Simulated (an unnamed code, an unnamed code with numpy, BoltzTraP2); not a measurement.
## How the level of theory moves the band edges of InP

Which level of theory is worth its cost for the band edges of InP?

Method: DFT LDA, scalar-relativistic, plane waves, PAW, in the first sound run; inputs show where later runs differ, in the unnamed code.

Most raw output is cut from this account.

The database entry behind the starting cell differs from later determinations by our own check (0.1 to 0.3 % short, probably kX units), so it need not match the best structure at ambient conditions.

## 1. Starting point

Symmetry: F-43m, No. 216, cubic system. The conventional cell has a = 5.861 Å, b = 5.861 Å, c = 5.861 Å, α = 90.00°, β = 90.00°, γ = 90.00°. Nearest to In lie 4 P at 2.54 Å. Nearest to P lie 4 In at 2.54 Å. Farther neighbours are not listed.

## 2. Run at the given cell

The cell keeps its given size, so that the results do not carry the functional's error in volume. Symmetry or small forces leave the ions in place.

File input.yaml:

```yaml
crystal:
  lattice:
    - [0.0, 2.9305, 2.9305]
    - [2.9305, 0.0, 2.9305]
    - [2.9305, 2.9305, 0.0]
  atoms:
    - { symbol: In, position: [0.0, 0.0, 0.0] }
    - { symbol: P, position: [0.75, 0.75, 0.75] }
kpoints:
  mp_grid: { grid: [10, 10, 10] }
hamiltonian:
  xc: lda
scf:
  occupations: { method: gaussian, width: 0.02 }
output:
  forces: true
  stress: true
  eigenvalues: true
  populations: true
  write_density: true
  write_potential: true
  elf: true
  volumetric_format: npy
```

Command:

```
> dft run input.yaml --threads 2 --pin off --max-ram 5120MiB --backend cpu --events-out ev --progress --plain --runs-dir out
```

It took 1.7 s on 2 threads of Intel Xeon 6975P-C (Granite Rapids), shared host; peak memory 0.38 GiB; 3.1 s of CPU time.

Numbers from this step:

```
free energy                         : -6183.5493 eV
pressure                            : -1.198 GPa
energy per atom                     : -3091.7747 eV
volume per atom                     : 25.17 Å³
VBM k                               : 0, 0, 0
CBM k                               : 0, 0, 0
gap on the ground-state mesh        : 0.4823 eV
direct gap on the ground-state mesh : 0.4823 eV
```

At this level the gap is 0.48 eV on the k-mesh of the self-consistent run, which can miss the band edges.

## 3. Curvature at the band edges

Central differences along 13 directions give the curvature at each extremum. Two step lengths are used, which the caption names.

input.yaml, the sections that differ from step 2:

```yaml
scf:
  occupations: { method: gaussian, width: 0.01 }
  n_extra_bands: 8
output:
  eigenvalues: true
  eigenstates:
    kpoints:
      - [0.0, 0.0, 0.0]
      - [0.0, 0.003731228, 0.003731228]
      - [0.003731228, 0.0, 0.003731228]
      - [0.003731228, 0.003731228, 0.0]
      - [0.002638377, 0.002638377, 0.005276754]
      - [-0.002638377, 0.002638377, 0.0]
      - [0.002638377, 0.005276754, 0.002638377]
      - [-0.002638377, 0.0, 0.002638377]
      [... 151 more points cut here ...]
checkpoint:
  read: start.run
  write: ck
  compress: false
  write_wavefunctions: false
  write_every: 100000
# crystal, kpoints, hamiltonian: as in step 2
```

Elapsed: 3.8 s, on 2 threads; peak memory 0.37 GiB.

Numbers from this step:

| Item | Value |
| --- | --- |
| gap | 0.4823 eV |
| least direct gap at the extrema | 0.4823 eV |

Principal masses from central differences at 0.008 and 0.03 1/Å; none where several bands meet, where no mass tensor could be fitted or where the gap at the point is too small for a parabola. Band extrema:

```tsv
band	point	k1	k2	k3	valleys in the zone	degeneracy	E - E_VBM (eV)	direct gap there (eV)	m1 (m_e)	m2 (m_e)	m3 (m_e)	DOS mass of one valley (m_e)	conductivity mass (m_e)	non-parabolicity (1/eV)
conduction	Γ	0	0	0	1	1	0.4823	0.4823	0.0389	0.0389	0.0389	0.0389	0.0389	2
conduction	L	0	0	-0.5	4	1	1.308	2.298	0.132	0.132	2.15	0.335	0.192	-
valence	Γ	0	0	0	1	3	0	0.4823	-	-	-	-	-	-
```

The refined gap is 0.482 eV, within a few meV of the value on the ground-state mesh. The valence top is threefold here, which spin–orbit coupling would split.

## 4. Self-consistent run, PBE with spin–orbit coupling

This step: DFT PBE, spin-orbit coupling, plane waves, PAW (unnamed code).

input.yaml, the sections that differ from step 3:

```yaml
hamiltonian:
  xc: pbe
  pseudopotentials: { kind: paw_fr }
scf:
  occupations: { method: gaussian, width: 0.01 }
output:
  forces: true
  stress: true
  eigenvalues: true
  populations: true
magnetization:
  noncollinear: true
  spin_orbit: true
# crystal, kpoints: as in step 3
# checkpoint: removed
```

Elapsed: 7 s, on 2 threads; peak memory 0.5 GiB; 13 s of CPU time.

Numbers from this step:

- free energy: -6355.9091 eV
- pressure: 3.268 GPa
- energy per atom: -3177.9545 eV
- gap on the ground-state mesh: 0.6877 eV
- direct gap on the ground-state mesh: 0.6877 eV

For the gap on the ground-state mesh, step 2 gave 0.482 eV; this run, with PBE spin-orbit and smearing width 0.01 eV, gives 0.688 eV.

## 5. Curvature at the band edges, PBE with spin–orbit coupling

input.yaml, the sections that differ from step 4:

```yaml
scf:
  occupations: { method: gaussian, width: 0.01 }
  n_extra_bands: 16
output:
  eigenvalues: true
  eigenstates:
    kpoints:
      - [0.0, 0.0, 0.0]
      - [0.0, 0.003731228, 0.003731228]
      - [0.003731228, 0.0, 0.003731228]
      - [0.003731228, 0.003731228, 0.0]
      - [0.002638377, 0.002638377, 0.005276754]
      - [-0.002638377, 0.002638377, 0.0]
      - [0.002638377, 0.005276754, 0.002638377]
      - [-0.002638377, 0.0, 0.002638377]
      [... 151 more points cut here ...]
checkpoint:
  read: start.run
  write: ck
  compress: false
  write_wavefunctions: false
  write_every: 100000
# crystal, kpoints, hamiltonian, magnetization: as in step 4
```

Run time: 20 s. Hardware: 2 threads; peak memory 0.55 GiB.

This step gave:

```
gap                             : 0.6877 eV
valence splittings              : 0.099 eV below the top, at the valence-band maximum
split-off energy at Γ           : 0.099 eV
least direct gap at the extrema : 0.6877 eV
```

Principal masses from central differences at 0.008 and 0.03 1/Å; none where several bands meet, where no mass tensor could be fitted or where the gap at the point is too small for a parabola. Band extrema:

```tsv
band	point	k1	k2	k3	valleys in the zone	degeneracy	E - E_VBM (eV)	direct gap there (eV)	m1 (m_e)	m2 (m_e)	m3 (m_e)	DOS mass of one valley (m_e)	conductivity mass (m_e)	non-parabolicity (1/eV)
conduction	Γ	0	0	0	1	2	0.6877	0.6877	0.0568	0.0568	0.0568	0.0568	0.0568	1.4
conduction	L	0	0	-0.5	4	2	1.474	2.423	0.142	0.142	2.18	0.352	0.206	-
valence	Γ	0	0	0	1	4	0	0.6877	-	-	-	-	-	-
```

The gap goes from 0.48 eV at the first level to 0.69 eV.

## 6. Self-consistent run, r2SCAN

The same cell under r2SCAN, with the cutoff that its files recommend.

This step: DFT r2SCAN, scalar-relativistic, plane waves, PAW (unnamed code).

input.yaml, the sections that differ from step 5:

```yaml
hamiltonian:
  xc: r2scan
scf:
  occupations: { method: gaussian, width: 0.01 }
output:
  forces: true
  stress: true
  eigenvalues: true
  populations: true
# crystal, kpoints: as in step 5
# magnetization: removed
# checkpoint: removed
```

It took 3.1 s on 2 threads; peak memory 0.53 GiB.

This step gave:

```yaml
free_energy: -6371.7332 eV
pressure: 1.688 GPa
energy_per_atom: -3185.8666 eV
gap_on_the_ground_state_mesh: 1.165 eV
direct_gap_on_the_ground_state_mesh: 1.165 eV
```

At this level the gap is 1.16 eV on the k-mesh of the self-consistent run, which can miss the band edges.

## 7. Effective masses, r2SCAN

input.yaml, the sections that differ from step 6:

```yaml
scf:
  occupations: { method: gaussian, width: 0.01 }
  n_extra_bands: 8
output:
  eigenvalues: true
  eigenstates:
    kpoints:
      - [0.0, 0.0, 0.0]
      - [0.0, 0.003731228, 0.003731228]
      - [0.003731228, 0.0, 0.003731228]
      - [0.003731228, 0.003731228, 0.0]
      - [0.002638377, 0.002638377, 0.005276754]
      - [-0.002638377, 0.002638377, 0.0]
      - [0.002638377, 0.005276754, 0.002638377]
      - [-0.002638377, 0.0, 0.002638377]
      [... 204 more points cut here ...]
checkpoint:
  read: start.run
  write: ck
  compress: false
  write_wavefunctions: false
  write_every: 100000
# crystal, kpoints, hamiltonian: as in step 6
```

It took 9.6 s on 2 threads; peak memory 0.5 GiB; 19 s of CPU time.

This step gave:

```
gap                             : 1.165 eV
least direct gap at the extrema : 1.165 eV
```

Principal masses from central differences at 0.008 and 0.03 1/Å; none where several bands meet, where no mass tensor could be fitted or where the gap at the point is too small for a parabola. Band extrema:

```tsv
band	point	k1	k2	k3	valleys in the zone	degeneracy	E - E_VBM (eV)	direct gap there (eV)	m1 (m_e)	m2 (m_e)	m3 (m_e)	DOS mass of one valley (m_e)	conductivity mass (m_e)	non-parabolicity (1/eV)
conduction	Γ	0	0	0	1	1	1.165	1.165	0.0815	0.0815	0.0815	0.0815	0.0815	0.97
conduction	L	0	0	-0.5	4	1	1.86	2.868	0.146	0.146	2.06	0.352	0.211	-
conduction	X	0	-0.5	-0.5	3	1	2.006	4.417	0.256	0.256	2.15	0.52	0.362	-
valence	Γ	0	0	0	1	3	0	1.165	-	-	-	-	-	-
```

The gap goes from 0.48 eV at the first level to 1.17 eV.

## 8. Self-consistent run, RPBE

This step: DFT RPBE, scalar-relativistic, plane waves, PAW (unnamed code).

input.yaml, the sections that differ from step 7:

```yaml
hamiltonian:
  xc: rpbe
scf:
  occupations: { method: gaussian, width: 0.01 }
output:
  forces: true
  stress: true
  eigenvalues: true
  populations: true
# crystal, kpoints: as in step 7
# checkpoint: removed
```

Run time: 1.7 s. Hardware: 2 threads; peak memory 0.39 GiB.

Numbers from this step:

* free energy: -6365.6557 eV
* pressure: 5.171 GPa
* energy per atom: -3182.8279 eV
* gap on the ground-state mesh: 0.8517 eV
* direct gap on the ground-state mesh: 0.8517 eV

Against step 6 (now RPBE and cutoff 420 eV), the gap on the ground-state mesh goes from 1.16 to 0.852 eV and the pressure goes from 1.69 GPa to 5.17 GPa.

## 9. Effective masses, RPBE

Against step 3, at the same geometry, the functional changes.

input.yaml, the sections that differ from step 8:

```yaml
scf:
  occupations: { method: gaussian, width: 0.01 }
  n_extra_bands: 8
output:
  eigenvalues: true
  eigenstates:
    kpoints:
      - [0.0, 0.0, 0.0]
      - [0.0, 0.003731228, 0.003731228]
      - [0.003731228, 0.0, 0.003731228]
      - [0.003731228, 0.003731228, 0.0]
      - [0.002638377, 0.002638377, 0.005276754]
      - [-0.002638377, 0.002638377, 0.0]
      - [0.002638377, 0.005276754, 0.002638377]
      - [-0.002638377, 0.0, 0.002638377]
      [... 151 more points cut here ...]
checkpoint:
  read: start.run
  write: ck
  compress: false
  write_wavefunctions: false
  write_every: 100000
# crystal, kpoints, hamiltonian: as in step 8
```

Total energies of two functionals don't compare.

Elapsed: 3.5 s, on 2 threads; peak memory 0.37 GiB; 6.8 s of CPU time.

Numbers from this step:

```
gap                                 : 0.8516 eV
gap on the ground-state mesh        : 0.8516 eV
direct gap on the ground-state mesh : 0.8516 eV
least direct gap at the extrema     : 0.8516 eV
```

Principal masses from central differences at 0.008 and 0.03 1/Å; none where several bands meet, where no mass tensor could be fitted or where the gap at the point is too small for a parabola. Band extrema:

```tsv
band	point	k1	k2	k3	valleys in the zone	degeneracy	E - E_VBM (eV)	direct gap there (eV)	m1 (m_e)	m2 (m_e)	m3 (m_e)	DOS mass of one valley (m_e)	conductivity mass (m_e)	non-parabolicity (1/eV)
conduction	Γ	0	0	0	1	1	0.8516	0.8516	0.0668	0.0668	0.0668	0.0668	0.0668	1.1
conduction	L	0	0	-0.5	4	1	1.61	2.574	0.147	0.147	2.18	0.36	0.213	-
valence	Γ	0	0	0	1	3	0	0.8516	-	-	-	-	-	-
```

The gap goes from 0.48 eV at the first level to 0.85 eV.

## 10. The levels side by side

This step: a comparison of the levels above (unnamed code with numpy post-processing).

Conductivity masses. Electrons: from the curvature at the edge. Holes: thermal values at 300 K, over all valleys and branches. CPU times add up the ground-state, band and mass runs of each level on shared hosts; where the first level's ground state is a relaxation, they do not compare like with like.

```tsv
level	gap (eV)	VBM	CBM	electron conductivity mass (mₑ)	hole conductivity mass (mₑ)	CPU (s)
LDA, PAW	0.482	Γ	Γ	0.0389	0.459	21
PBE, spin-orbit coupling, PAW	0.688	Γ	Γ	0.0568	0.559	103
r2SCAN, PAW	1.165	Γ	Γ	0.0815	0.48	47
RPBE, PAW	0.852	Γ	Γ	0.0668	0.482	21
```

## 11. What came out

```yaml
lda_paw: gap 0.48 eV, Γ to Γ, electron conductivity mass 0.0389 mₑ
pbe_spin_orbit_coupling_paw: gap 0.69 eV, Γ to Γ, electron conductivity mass 0.0568 mₑ
r2scan_paw: gap 1.17 eV, Γ to Γ, electron conductivity mass 0.0815 mₑ
rpbe_paw: gap 0.85 eV, Γ to Γ, electron conductivity mass 0.0668 mₑ
```

The electron mass follows the gap, from 0.039 to 0.082 mₑ, so it needs a level that gets the gap right. At the common cell the levels leave pressures from -1.2 to 5.2 GPa; each relaxed on its own would give another gap. The widest gap comes from a level without spin–orbit coupling, which acts on the edges that have heavy-atom p or d character. Every level here is semilocal, and such functionals tend to give gaps that are too small, so their spread is no measure of the error. All levels share one cell, so the differences come from the level of theory, with the cutoffs and files that go with it.

[Launcher and loader lines and one remark on files are left out of these logs.]

[Logs are printed without paths, hosts, clocks, repeated set-up lines and the standing remarks that a program may print on its own settings, such as how far it seeks lower states.]

[Hosts, paths, dates, database ids (printed as entryN), source tags and the programs' standing remarks are cut or masked in the printed files.]
